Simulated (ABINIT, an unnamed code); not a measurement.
# GaP (F-43m): elastic constants by linear response, part 3 of 3

How stiff is GaP (F-43m), and how do its ions respond?

ABINIT 10.8.3; DFT LDA, scalar-relativistic, plane waves, PseudoDojo norm-conserving pseudopotentials.

So far, gap on the k-mesh (eV): step 2 (a probe with smearing) 1.50; step 5 (empty bands) 1.44.

**8. Finite strains in the unnamed code**

Finite strains of the cell give the same constants by another road.

This step: DFT LDA, scalar-relativistic, plane waves, PseudoDojo norm-conserving pseudopotentials (unnamed code).

Input file input.yaml:

```yaml
crystal:
  lattice:
    - [0.0, 2.6937989807, 2.6937989807]
    - [2.6937989807, 0.0, 2.6937989807]
    - [2.6937989807, 2.6937989807, 0.0]
  atoms:
    - { symbol: Ga, position: [0.0, 0.0, 0.0] }
    - { symbol: P, position: [0.25, 0.25, 0.25] }
kpoints:
  mp_grid: { grid: [8, 8, 8] }
hamiltonian:
  xc: lda
  pseudopotentials: { kind: nc, accuracy: standard }
scf:
  occupations: { method: fixed }
output:
  forces: true
  stress: true
  eigenvalues: true
basis:
  ecutwfc: 1197.301
elastic:
  mode: relaxed_ion
```

Run with:

```sh
$ dft run input.yaml --threads 4 --pin off --max-ram 16384MiB --backend cpu --events-out ev --progress --plain --runs-dir out
```

The program printed:

```text
Engine: dft, aarch64-unknown-linux-gnu
Pseudopotentials: kind: nc
Pseudopotential: Ga, nc, valence charge 13, recommended cutoff 1088.45545 eV (normal), Ga.nc.paw (PseudoDojo's, or run here from an input of PseudoDojo's; its table is named by hamiltonian.pseudopotentials.accuracy)
Pseudopotential: P, nc, valence charge 5, recommended cutoff 653.07327 eV (normal), P.nc.paw (PseudoDojo's, or run here from an input of PseudoDojo's; its table is named by hamiltonian.pseudopotentials.accuracy)
Functional definition: SPW92
  exchange = slater_x
  correlation = pw_c
Crystal: 2 atoms, lattice volume = 39.095 Å³
Basis set: ecut = 1197.301 eV, 3695 PW (Γ)
Bands: 13, of which v1, the nominal top of the filled ones, is band 9 counted from 1 (8 counted from 0)
Symmetry: 24 space group operations
Space group: F-43m (ITA 216), of the structure as read, at distance tolerance 3.4e-5 Å
k-points: 29 of 512 (time reversal used)
Non-local potential: Ga, projectors of the file, l = 0: 2, l = 1: 2, l = 2: 2
Non-local potential: P, projectors of the file, l = 0: 2, l = 1: 2, l = 2: 2
Initial density: superposition of atomic densities (chi_scale 0.1, normalization cell, long waves kept (reshape's long-wave potential 0.00 eV rms))
Initial wavefunctions: pseudopotential atomic-orbital guess
Functional: x = slater, c = lda
SCF iter   1: F=—  HF=-2268.249939 eV  |F-HF|=—  |Δ(HF+E_count)|=         —  Δρ=3.98e-2  dr2=6.43e-1  ethr=3.10e-3  ⟨swp⟩=5.1  Hψ=2004  notcnv=0  defer=48
preconditioner: auto → none  [insulator: Δε(μ)=1.874 eV  Ē_g=15.523 eV  n_scr=14 (ndim 8)  ℏωp=25.2 eV  f_vac=0.000  ε∞_Penn≈3.6]
SCF iter   2: F=—  HF=-2268.069867 eV  |F-HF|=—  |Δ(HF+E_count)|=   1.80e-1  Δρ=1.73e-2  dr2=7.98e-2  ethr=3.10e-3  ⟨swp⟩=2.6  Hψ=713  notcnv=0  defer=52
SCF iter   3: F=—  HF=-2268.052270 eV  |F-HF|=—  |Δ(HF+E_count)|=   1.76e-2  Δρ=4.78e-3  dr2=7.20e-3  ethr=4.43e-4  ⟨swp⟩=2.9  Hψ=543  notcnv=0  defer=51
SCF iter   4: F=—  HF=-2268.050476 eV  |F-HF|=—  |Δ(HF+E_count)|=   1.79e-3  Δρ=8.02e-4  dr2=9.25e-5  ethr=4.00e-5  ⟨swp⟩=2.4  Hψ=536  notcnv=0  defer=52
SCF iter   5: F=—  HF=-2268.050495 eV  |F-HF|=—  |Δ(HF+E_count)|=   1.85e-5  Δρ=1.25e-4  dr2=1.82e-6  ethr=5.14e-7  ⟨swp⟩=2.8  Hψ=666  notcnv=0  defer=52
SCF iter   6: F=—  HF=-2268.050538 eV  |F-HF|=—  |Δ(HF+E_count)|=   4.26e-5  Δρ=5.21e-5  dr2=4.54e-7  ethr=1.01e-8  ⟨swp⟩=2.4  Hψ=605  notcnv=0  defer=14
SCF iter   7: F=—  HF=-2268.050537 eV  |F-HF|=—  |Δ(HF+E_count)|=   2.07e-7  Δρ=5.35e-6  dr2=5.05e-9  ethr=2.52e-9  ⟨swp⟩=2.2  Hψ=569  notcnv=0  defer=14
SCF iter   8: F=—  HF=-2268.050537 eV  |F-HF|=—  |Δ(HF+E_count)|=   3.37e-9  Δρ=1.08e-6  dr2=3.30e-10  ethr=2.81e-11  ⟨swp⟩=2.0  Hψ=606  notcnv=0  defer=14
SCF iter   9: F=—  HF=-2268.050537 eV  |F-HF|=—  |Δ(HF+E_count)|=  1.43e-10  Δρ=6.72e-8  dr2=4.07e-13  ethr=1.84e-12  ⟨swp⟩=2.4  Hψ=629  notcnv=0  defer=14
SCF iter  10: F=-2268.050537 eV  HF=-2268.050537 eV  |F-HF|=4.55e-13  |Δ(HF+E_count)|=  9.09e-13  Δρ=9.62e-9  dr2=7.58e-15  ethr=1.00e-12  ⟨swp⟩=7.4  Hψ=2236  notcnv=0
SCF 1 converged in 10 iterations: F = -2268.050537 eV  dr2 = 7.58e-15
Crystal: 2 atoms, lattice volume = 38.939 Å³
Symmetry: 8 space group operations
k-points: 59 of 512 (time reversal used)
Initial density: handed on by an earlier stage of this run
Initial wavefunctions: those handed on with the density
iter 1 solved again at ethr=2.23e-7 eV; its pass at ethr=3.10e-3 eV (dr2=4.01e-5 eV) is discarded
SCF iter   1: F=—  HF=-2268.050227 eV  |F-HF|=—  |Δ(HF+E_count)|=         —  Δρ=3.09e-4  dr2=3.97e-5  ethr=2.23e-7  ⟨swp⟩=2.6  Hψ=5019  notcnv=0  defer=96
preconditioner: auto → none  [insulator: Δε(μ)=1.399 eV  Ē_g=15.666 eV  n_scr=14 (ndim 8)  ℏωp=25.2 eV  f_vac=0.002  ε∞_Penn≈3.6]
SCF iter   2: F=—  HF=-2268.050213 eV  |F-HF|=—  |Δ(HF+E_count)|=   1.34e-5  Δρ=1.19e-4  dr2=4.46e-6  ethr=2.21e-7  ⟨swp⟩=2.2  Hψ=958  notcnv=0  defer=43
SCF iter   3: F=—  HF=-2268.050217 eV  |F-HF|=—  |Δ(HF+E_count)|=   3.70e-6  Δρ=3.48e-5  dr2=3.43e-7  ethr=2.48e-8  ⟨swp⟩=2.1  Hψ=996  notcnv=0
SCF iter   4: F=—  HF=-2268.050259 eV  |F-HF|=—  |Δ(HF+E_count)|=   4.16e-5  Δρ=9.38e-6  dr2=1.22e-8  ethr=1.91e-9  ⟨swp⟩=2.8  Hψ=1255  notcnv=0
SCF iter   5: F=—  HF=-2268.050259 eV  |F-HF|=—  |Δ(HF+E_count)|=   1.55e-9  Δρ=2.18e-6  dr2=7.92e-10  ethr=6.78e-11  ⟨swp⟩=2.2  Hψ=1144  notcnv=0
SCF iter   6: F=—  HF=-2268.050259 eV  |F-HF|=—  |Δ(HF+E_count)|=  3.56e-10  Δρ=5.48e-7  dr2=4.08e-11  ethr=4.40e-12  ⟨swp⟩=2.2  Hψ=1174  notcnv=0
SCF iter   7: F=—  HF=-2268.050259 eV  |F-HF|=—  |Δ(HF+E_count)|=  1.36e-11  Δρ=1.67e-7  dr2=4.33e-12  ethr=2.27e-13 (applied; sched 1.00e-12)  ⟨swp⟩=2.3  Hψ=1245  notcnv=0
SCF iter   8: F=—  HF=-2268.050259 eV  |F-HF|=—  |Δ(HF+E_count)|=  2.27e-12  Δρ=3.59e-8  dr2=1.89e-13  ethr=2.41e-14 (applied; sched 1.00e-12)  ⟨swp⟩=2.0  Hψ=1062  notcnv=0
SCF iter   9: F=-2268.050259 eV  HF=-2268.050259 eV  |F-HF|=0.00e0  |Δ(HF+E_count)|=  4.55e-13  Δρ=3.85e-9  dr2=3.32e-15  ethr=1.00e-12  ⟨swp⟩=4.5  Hψ=2630  notcnv=0
SCF 2 converged in 9 iterations: F = -2268.050259 eV  dr2 = 3.32e-15
Crystal: 2 atoms, lattice volume = 39.252 Å³
Basis set: ecut = 1197.301 eV, 3703 PW (Γ)
iter 1 solved again at ethr=2.31e-11 eV; its pass at ethr=3.10e-3 eV (dr2=4.17e-9 eV) is discarded
SCF iter   1: F=—  HF=-2268.050261 eV  |F-HF|=—  |Δ(HF+E_count)|=         —  Δρ=3.31e-6  dr2=2.92e-9  ethr=2.31e-11  ⟨swp⟩=3.6  Hψ=4980  notcnv=0  defer=66
preconditioner: auto → none  [insulator: Δε(μ)=1.429 eV  Ē_g=15.630 eV  n_scr=14 (ndim 8)  ℏωp=25.1 eV  f_vac=0.003  ε∞_Penn≈3.6]
SCF iter   2: F=—  HF=-2268.050261 eV  |F-HF|=—  |Δ(HF+E_count)|=  2.43e-10  Δρ=1.39e-6  dr2=3.79e-10  ethr=1.62e-11  ⟨swp⟩=2.8  Hψ=1242  notcnv=0  defer=66
SCF iter   3: F=—  HF=-2268.050261 eV  |F-HF|=—  |Δ(HF+E_count)|=  8.91e-11  Δρ=5.34e-7  dr2=5.50e-11  ethr=2.11e-12  ⟨swp⟩=1.2  Hψ=814  notcnv=0  defer=66
SCF iter   4: F=—  HF=-2268.050261 eV  |F-HF|=—  |Δ(HF+E_count)|=  1.41e-11  Δρ=6.31e-8  dr2=4.78e-13  ethr=3.06e-13 (applied; sched 1.00e-12)  ⟨swp⟩=2.2  Hψ=966  notcnv=0  defer=66
SCF iter   5: F=-2268.050261 eV  HF=-2268.050261 eV  |F-HF|=0.00e0  |Δ(HF+E_count)|=  1.36e-12  Δρ=7.58e-9  dr2=1.20e-14  ethr=1.00e-12  ⟨swp⟩=5.0  Hψ=2778  notcnv=0
SCF 3 converged in 5 iterations: F = -2268.050261 eV  dr2 = 1.20e-14
Crystal: 2 atoms, lattice volume = 39.174 Å³
SCF iter   1: F=—  HF=-2268.050468 eV  |F-HF|=—  |Δ(HF+E_count)|=         —  Δρ=1.53e-7  dr2=3.39e-13  ethr=1.00e-12  ⟨swp⟩=7.3  Hψ=5096  notcnv=0  defer=78
preconditioner: auto → none  [insulator: Δε(μ)=1.433 eV  Ē_g=15.640 eV  n_scr=14 (ndim 8)  ℏωp=25.2 eV  f_vac=0.003  ε∞_Penn≈3.6]
[...]
SCF iter   7: F=-2268.050400 eV  HF=-2268.050400 eV  |F-HF|=1.36e-12  |Δ(HF+E_count)|=  9.09e-13  Δρ=8.52e-9  dr2=1.86e-14  ethr=1.00e-12  ⟨swp⟩=5.0  Hψ=4457  notcnv=0
SCF 8 converged in 7 iterations: F = -2268.050400 eV  dr2 = 1.86e-14
relax step   3: F+E_penalty+E_count = -2268.05039972 eV  Δ(F+E_penalty+E_count) = -9.416e-6 eV  max|allowed force component| = 3.232e-7 eV/Å  Δτ_max = 0.0007 Å  (7 SCF iters, accepted)
[...]
relax step   1: F+E_penalty+E_count = -2268.05049079 eV  Δ(F+E_penalty+E_count) = +0.000e0 eV  max|allowed force component| = 1.613e-2 eV/Å  Δτ_max = 0.0000 Å  (8 SCF iters, accepted)
[...]
relax step   2: F+E_penalty+E_count = -2268.05050316 eV  Δ(F+E_penalty+E_count) = -1.237e-5 eV  max|allowed force component| = 2.785e-7 eV/Å  Δτ_max = 0.0008 Å  (7 SCF iters, accepted)
[...]
relax step   1: F+E_penalty+E_count = -2268.05049079 eV  Δ(F+E_penalty+E_count) = +0.000e0 eV  max|allowed force component| = 1.613e-2 eV/Å  Δτ_max = 0.0000 Å  (8 SCF iters, accepted)
[...]
relax step   2: F+E_penalty+E_count = -2268.05050316 eV  Δ(F+E_penalty+E_count) = -1.237e-5 eV  max|allowed force component| = 3.590e-10 eV/Å  Δτ_max = 0.0008 Å  (7 SCF iters, accepted)
[...]
relax step   1: F+E_penalty+E_count = -2268.05035024 eV  Δ(F+E_penalty+E_count) = +0.000e0 eV  max|allowed force component| = 3.227e-2 eV/Å  Δτ_max = 0.0000 Å  (9 SCF iters, accepted)
iter 1 solved again at ethr=1.64e-8 eV; its pass at ethr=3.10e-3 eV (dr2=2.94e-6 eV) is discarded
SCF iter   1: F=—  HF=-2268.050343 eV  |F-HF|=—  |Δ(HF+E_count)|=         —  Δρ=1.25e-4  dr2=3.59e-6  ethr=1.64e-8  ⟨swp⟩=2.5  Hψ=7423  notcnv=0  defer=186
SCF iter   2: F=—  HF=-2268.050347 eV  |F-HF|=—  |Δ(HF+E_count)|=   3.97e-6  Δρ=5.54e-5  dr2=5.27e-7  ethr=1.64e-8  ⟨swp⟩=2.7  Hψ=2116  notcnv=0  defer=7
SCF iter   3: F=—  HF=-2268.050400 eV  |F-HF|=—  |Δ(HF+E_count)|=   5.24e-5  Δρ=1.30e-5  dr2=2.96e-8  ethr=2.93e-9  ⟨swp⟩=1.0  Hψ=1235  notcnv=0
SCF iter   4: F=—  HF=-2268.050400 eV  |F-HF|=—  |Δ(HF+E_count)|=   5.11e-9  Δρ=1.68e-6  dr2=4.37e-10  ethr=1.64e-10  ⟨swp⟩=2.2  Hψ=1877  notcnv=0
SCF iter   5: F=—  HF=-2268.050400 eV  |F-HF|=—  |Δ(HF+E_count)|=  4.50e-11  Δρ=4.75e-7  dr2=2.93e-11  ethr=2.43e-12  ⟨swp⟩=2.1  Hψ=2060  notcnv=0
SCF iter   6: F=—  HF=-2268.050400 eV  |F-HF|=—  |Δ(HF+E_count)|=  2.27e-12  Δρ=7.89e-8  dr2=6.46e-13  ethr=1.63e-13 (applied; sched 1.00e-12)  ⟨swp⟩=2.4  Hψ=2018  notcnv=0
SCF iter   7: F=-2268.050400 eV  HF=-2268.050400 eV  |F-HF|=4.55e-13  |Δ(HF+E_count)|=    0.00e0  Δρ=1.49e-8  dr2=8.98e-14  ethr=1.00e-12  ⟨swp⟩=5.2  Hψ=4530  notcnv=0
SCF 17 converged in 7 iterations: F = -2268.050400 eV  dr2 = 8.98e-14
relax step   2: F+E_penalty+E_count = -2268.05039972 eV  Δ(F+E_penalty+E_count) = -4.948e-5 eV  max|allowed force component| = 9.831e-7 eV/Å  Δτ_max = 0.0015 Å  (7 SCF iters, accepted)
iter 1 solved again at ethr=1.00e-12 eV; its pass at ethr=3.10e-3 eV (dr2=8.33e-13 eV) is discarded
SCF iter   1: F=—  HF=-2268.050400 eV  |F-HF|=—  |Δ(HF+E_count)|=         —  Δρ=1.38e-8  dr2=7.91e-14  ethr=1.00e-12  ⟨swp⟩=2.1  Hψ=6791  notcnv=0
SCF iter   2: F=-2268.050400 eV  HF=-2268.050400 eV  |F-HF|=9.09e-13  |Δ(HF+E_count)|=  1.82e-12  Δρ=3.57e-9  dr2=1.56e-15  ethr=1.00e-12  ⟨swp⟩=5.3  Hψ=4616  notcnv=0
SCF 18 converged in 2 iterations: F = -2268.050400 eV  dr2 = 1.56e-15
SCF converged after 10 iterations
Free energy (F): -2268.050537 eV
Harris-Foulkes:  -2268.050537 eV  (|F-HF|=4.55e-13)
Internal energy: -2268.050537 eV  (E = F + TS)
E sigma→0 (E₀):  -2268.050537 eV
Fermi energy:    7.824154 eV
--- Per-component energies (eV) ---
  E_band       = -48.365675
  E_kinetic    = 1770.995141
  E_local      = -1791.710209  (includes V_loc(G=0)·N_el)
  E_nonlocal   = -1005.155987
  E_hartree    = 702.197518
  E_xc         = -616.406481
  E_vxc        = -426.889655  (∫ρ·V_xc dr)
  E_ewald      = -1327.970520
  E_smearing   = -0.000000  (= −TS)
  E_closure    = -0.000000  (closes the sum)
  Σ components = -2268.050537   (vs F -2268.050537, Δ=0.00e0)
--- Forces (eV/Å), atoms counted from 1 ---
  atom   1  Ga     0.00000000     0.00000000    -0.00000000
  atom   2  P     -0.00000000    -0.00000000    -0.00000000
  max |Σ_I F_I| component: 3.24e-17 eV/Å
--- Stress (GPa, compression-positive) ---
        0.000081      -0.000000      -0.000000
       -0.000000       0.000081       0.000000
       -0.000000       0.000000       0.000081
  P = ⅓ Tr σ = 0.0001 GPa (0.001 kbar)
--- Band table (eV; the first three rows and the last of 29) ---
  k-point 0: bands = [... 5 lower, -4.9615, 7.8242, 7.8242, 7.8242, 9.7169, 11.6117, 11.6117, 11.6117]
  k-point 1: bands = [... 5 lower, -4.7497, 6.1417, 7.5775, 7.5775, 10.2920, 11.9796, 11.9796, 12.2497]
  k-point 2: bands = [... 5 lower, -4.1480, 3.8106, 7.1198, 7.1198, 9.9356, 12.4995, 12.4995, 14.1850]
  k-point 28: bands = [... 5 lower, -1.6903, 1.0282, 4.0415, 4.1846, 12.4336, 12.7413, 13.8308, 13.8974]
--- Elastic constants: 2 strain directions × 4 members + reference (group order 24) ---
  dense FFT box of the reference and of every strained cell: 45×45×45
  strains applied: 11, 23; error gains: componentwise 1.00 (the most a stress slope's error grows in a printed constant), spectral 1.73 (1 for all six strains in a standard setting)
  C = ∂σ_k/∂η_j (tension-positive GPa; Voigt order 11 22 33 23 13 12):
       142.620     63.782     63.782     -0.000      0.000      0.000
        63.782    142.620     63.782     -0.000      0.000      0.000
        63.782     63.782    142.620     -0.000      0.000      0.000
         0.000      0.000      0.000     70.853      0.000      0.000
         0.000      0.000     -0.000     -0.000     70.853     -0.000
         0.000     -0.000      0.000      0.000     -0.000     70.853
  reference stress σ⁰ (GPa):     -0.000     -0.000     -0.000     -0.000      0.000      0.000
  C* (energy form; C + prestress term) asymmetry max|C*_kj − C*_jk| = 2.842e-14 GPa — a small one proves nothing (zero by symmetry where the batch's group is 432, −43m or m−3m); a large one is finite-difference/SCF noise where every solve meets its electron count
  moduli (Voigt/Reuss/Hill, GPa): K = 90.06/90.06/90.06   G = 58.28/53.72/56.00   E = 139.15   ν = 0.242
  mechanically stable: yes (min eigenvalue of sym C = 70.85 GPa)
  strain η (Voigt 11):  stress-route row diagonal C_11 = 142.62 GPa, energy-path curvature d²(F+E_count+ΔE)/dδ²/Ω₀ = 142.62 GPa
    cells at ±δ against ±2δ: C31 63.78 and 63.79 GPa, apart by 0.01 % of the column's largest entry
         δ    σ_11 (GPa)             F (eV)   n_scf  n_hpsi   n_pw
    -4.000e-3      -0.5731       -2268.0502587       9   16046   3695   relax 0 steps, max|allowed force component| 1.11e-16 eV/Å
    -2.000e-3      -0.2859       -2268.0504683       3   10058   3695   relax 0 steps, max|allowed force component| 1.11e-16 eV/Å
     2.000e-3       0.2846       -2268.0504684       2    9596   3708   relax 0 steps, max|allowed force component| 1.11e-16 eV/Å
     4.000e-3       0.5679       -2268.0502606       5   11341   3708   relax 0 steps, max|allowed force component| 1.11e-16 eV/Å
  strain η (Voigt 23):  stress-route row diagonal C_44 = 70.85 GPa, energy-path curvature d²(F+E_count+ΔE)/dδ²/Ω₀ = 70.86 GPa
    cells at ±δ against ±2δ: C44 70.86 and 70.86 GPa, apart by 0.01 % of the column's largest entry
         δ    σ_23 (GPa)             F (eV)   n_scf  n_hpsi   n_pw
    -4.000e-3      -0.2835       -2268.0503997       2   12281   3695   relax 3 steps, max|allowed force component| 3.23e-7 eV/Å
    -2.000e-3      -0.1417       -2268.0505032       2   12280   3700   relax 2 steps, max|allowed force component| 2.79e-7 eV/Å
     2.000e-3       0.1417       -2268.0505032       2   12266   3700   relax 2 steps, max|allowed force component| 3.59e-10 eV/Å
     4.000e-3       0.2835       -2268.0503997       2   12299   3695   relax 2 steps, max|allowed force component| 9.83e-7 eV/Å
```

Wall time 57 s (4 threads of Arm Neoverse V1, shared host); peak memory 0.48 GiB; 3.7 min of CPU time.

This step gave:

- pressure: 8.06e-5 GPa
- gap on the k-mesh: 1.438 eV

The Voigt bulk modulus by finite strains is 90.06 GPa.

**9. Side by side**

The two runs side by side. Further quantities:

```csv
quantity,ABINIT,unnamed code
C11 (GPa),142.4,142.6
C12 (GPa),63.71,63.78
C13 (GPa),63.71,63.78
C22 (GPa),142.4,142.6
C23 (GPa),63.71,63.78
C33 (GPa),142.4,142.6
C44 (GPa),70.83,70.85
C55 (GPa),70.83,70.85
C66 (GPa),70.83,70.85
```

**10. Outcome**

```yaml
space_group_after_relaxation: F-43m
volume_per_atom: 19.5 Å³
highest_optical_zone_centre_mode_no_lo_to_term: 365.1 cm⁻¹
highest_mode_moved_by_the_lo_to_term: 395.3 cm⁻¹
mean_high_frequency_dielectric_constant: 10.8
largest_born_charge_in_size_third_of_the_trace: 2.06 e
mean_static_dielectric_constant: 12.6
c11_c33_c44_c12_relaxed_ions: 142.4, 142.4, 70.83, 63.71 GPa
imaginary_optical_modes_at_the_zone_centre_no_q_mesh_in_this_session: none
```

**Reading.** GaP (F-43m) has a bulk modulus of 89.95 GPa (Voigt mean, relaxed ions). Its largest piezoelectric constant is 0.13 C/m² in size. At the LDA level the optical modes of GaP (F-43m) at the zone centre (no LO-TO term) lie at 365 cm⁻¹. Along the directions run, the highest mode that the macroscopic field moves lies at 395 cm⁻¹. Lattice motion raises the mean dielectric constant from 10.76 to 12.61. Letting the ions relax under strain lowers the stiffness by up to 25 GPa. Strain response and finite strains agree within 0.1 % of the largest constant. The Born charge of Ga is 2.046 e against a formal charge of +3: moving the atom carries less polarisation than a rigid ion would, as is usual in tetrahedral, largely covalent crystals. The Lyddane-Sachs-Teller relation holds: (ωLO/ωTO)² is 1.17 and ε₀/ε∞ is 1.17. These are harmonic frequencies at zero temperature: anharmonic shifts and linewidths and thermal expansion are left out.

Computed beside measured:

```
                                       quantity  measured  LDA PseudoDojo norm-conserving, ABINIT
static dielectric constant (mean of the tensor)    11.147                         12.61 (+13.2 %)
                 Raman mode, TO at Gamma (cm⁻¹)     367.3                            365 (-0.6 %)
              infrared mode, TO at Gamma (cm⁻¹)     366.3                            365 (-0.3 %)
```

Measured values from arxiv:2105.06662 (2021).

**Verdict.** The static dielectric constant is off by +13.2 %: fair agreement. The Raman mode is off by -0.6 %: good agreement. The infrared mode is off by -0.3 %: good agreement. The grades are ours: good and fair within 10 and 25 % for the static dielectric constant, 3 and 7 % for the Raman mode and 3 and 7 % for the infrared mode. For static dielectric constant, Raman mode and infrared mode the calculation has a static lattice, without zero-point motion or thermal expansion (measured at up to 300 K).

[Host names and launcher messages were left out of these logs when they were recorded.]

[Logs are printed without paths, hosts, clocks, repeated set-up lines and the standing remarks that a program may print on its own settings, such as how far it seeks lower states.]

[Hosts, paths, dates, database ids (printed as entryN), source tags and the programs' standing remarks are cut or masked in the printed files.]
